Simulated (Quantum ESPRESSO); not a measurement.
# BP: electronic free energy of the static lattice less the lowest against volume, fitted and tested on a withheld row

System: BP, 1 B and 1 P in the cell, space group F-43m. From the study “BP (F-43m): the optical phonon under strain”.

Method: DFT LDA, scalar-relativistic, plane waves, GBRV ultrasoft pseudopotentials (Quantum ESPRESSO 7.5). Settings shared by all rows: cutoff 50 Ry, 12×12×12 k-mesh, fixed occupations, SCF threshold 1.00e-12 Ry.

Each row is one run; the cell is scaled evenly and the fractional positions agree within 0.0002.

Results; the value marked ? is withheld (times on 4 MPI ranks of Arm Neoverse V1, shared host):

```csv
volume (Å³/atom),electronic free energy of the static lattice less the lowest (meV/atom),time
10.656,24.95,4.7 s
10.996,6.03,4.9 s
11.336,0.00,4.9 s
11.676,?,5.1 s
12.017,20.05,5.5 s
```

**Question.** What electronic free energy of the static lattice less the lowest should the row at volume = 11.676 Å³/atom hold? Fit a suitable law to the other rows.

**Law.** Energy against volume follows the Birch–Murnaghan form, which is a polynomial in the Eulerian strain: second order (which fixes B′ at 4), a parabola in t = (V/11.336)^(−2/3) − 1. In symbols, E = c0 + c1 t + c2 t², with electronic free energy of the static lattice less the lowest in meV/atom.

**Fit.** Least squares on 4 rows gives c0 = 0.021151, c1 = 6.142 and c2 = 13922.8.

```csv
volume (Å³/atom),t,computed,fit,computed − fit
10.656,0.042102,24.95,24.960,-0.010
10.996,0.020509,6.03,6.003,0.027
11.336,0,0.00,0.021,-0.021
12.017,-0.038146,20.05,20.046,0.004
```

The slope vanishes at t = -2.21e-4, so the minimum lies at V = 11.336 × (1 + t)^(−3/2) = 11.34 Å³/atom. There B = V d²E/dV² = (4/9)(1 + t)² (d²E/dt²) / V = 175 GPa.

**Prediction.** At volume = 11.676 Å³/atom, t = -0.019508, so the law predicts 5.200 meV/atom. The computed value is 5.18 meV/atom, 0.020 below the prediction. The row lies between fitted rows, so this is an interpolation.

[Host names and launcher messages were left out of these logs when they were recorded.]

[Logs are printed without paths, hosts, clocks, repeated set-up lines and the standing remarks that a program may print on its own settings, such as how far it seeks lower states.]

[Hosts, paths, dates, database ids (printed as entryN), source tags and the programs' standing remarks are cut or masked in the printed files.]
